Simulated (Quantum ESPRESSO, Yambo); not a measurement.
Planning a run of Yambo 5.3.0 on Mg2Ge (Fm-3m). The input:

```
HF_and_locXC
gw0
dyson
ppa
em1d
rim_cut
RandQpts= 1000000
RandGvec= 1 RL
EXXRLvcs= 116 Ry
VXCRLvcs= 464 Ry
Chimod= "HARTREE"
% BndsRnXp
 1 | 116 |
%
NGsBlkXp= 11 Ry
% LongDrXp
 1 | 1 | 1 |
%
% GbndRnge
 1 | 116 |
%
DysSolver= "n"
ExtendOut
PPAPntXp= 27.21138 eV
% QPkrange
 1 | 8 | 18 | 26 |
%
GfnQPdb= "E < ./gw5_fix/ndb.QP"
XfnQPdb= "E < ./gw5_fix/ndb.QP"
```

The database entry behind the starting cell differs from later determinations by our own check (0.1 to 0.3 % short, probably kX units), so it need not match the best structure at ambient conditions.

```sh
OMP_NUM_THREADS=1 mpirun -n 4 yambo -F gw6.in -J gw6 -C gw6 > gw6.log
```

The stored states that it reads are on a 4×4×4 mesh. The structure is cubic, space group Fm-3m (No. 225). The conventional cell has a = 6.378 Å, b = 6.378 Å, c = 6.378 Å, α = 90.00°, β = 90.00°, γ = 90.00°. Mg has 4 Ge at 2.76 Å nearest. Nearest to Ge lie 8 Mg at 2.76 Å. Farther neighbours are not listed.

Estimate wall time and host memory on 4 MPI ranks of Arm Neoverse V2, shared host.

It took 9.9 min; on shared hardware allow 4.9 min to 20 min. Peak host memory was 3.2 GiB.

The screening grows as filled bands × empty bands × pairs of k points, times the square of the screening basis for the matrix.

[Paths, hosts, dates, memory and timing lines, banners, echoed tables and standing remarks are left out of the program output.]

[Logs are printed without paths, hosts, clocks, repeated set-up lines and the standing remarks that a program may print on its own settings, such as how far it seeks lower states.]

[Runs of the session that timed out or met a known fault of the program may be left out.]

[Hosts, paths, dates, database ids (printed as entryN), source tags and the programs' standing remarks are cut or masked in the printed files.]

[This study's Quantum ESPRESSO runs used version 7.5.]
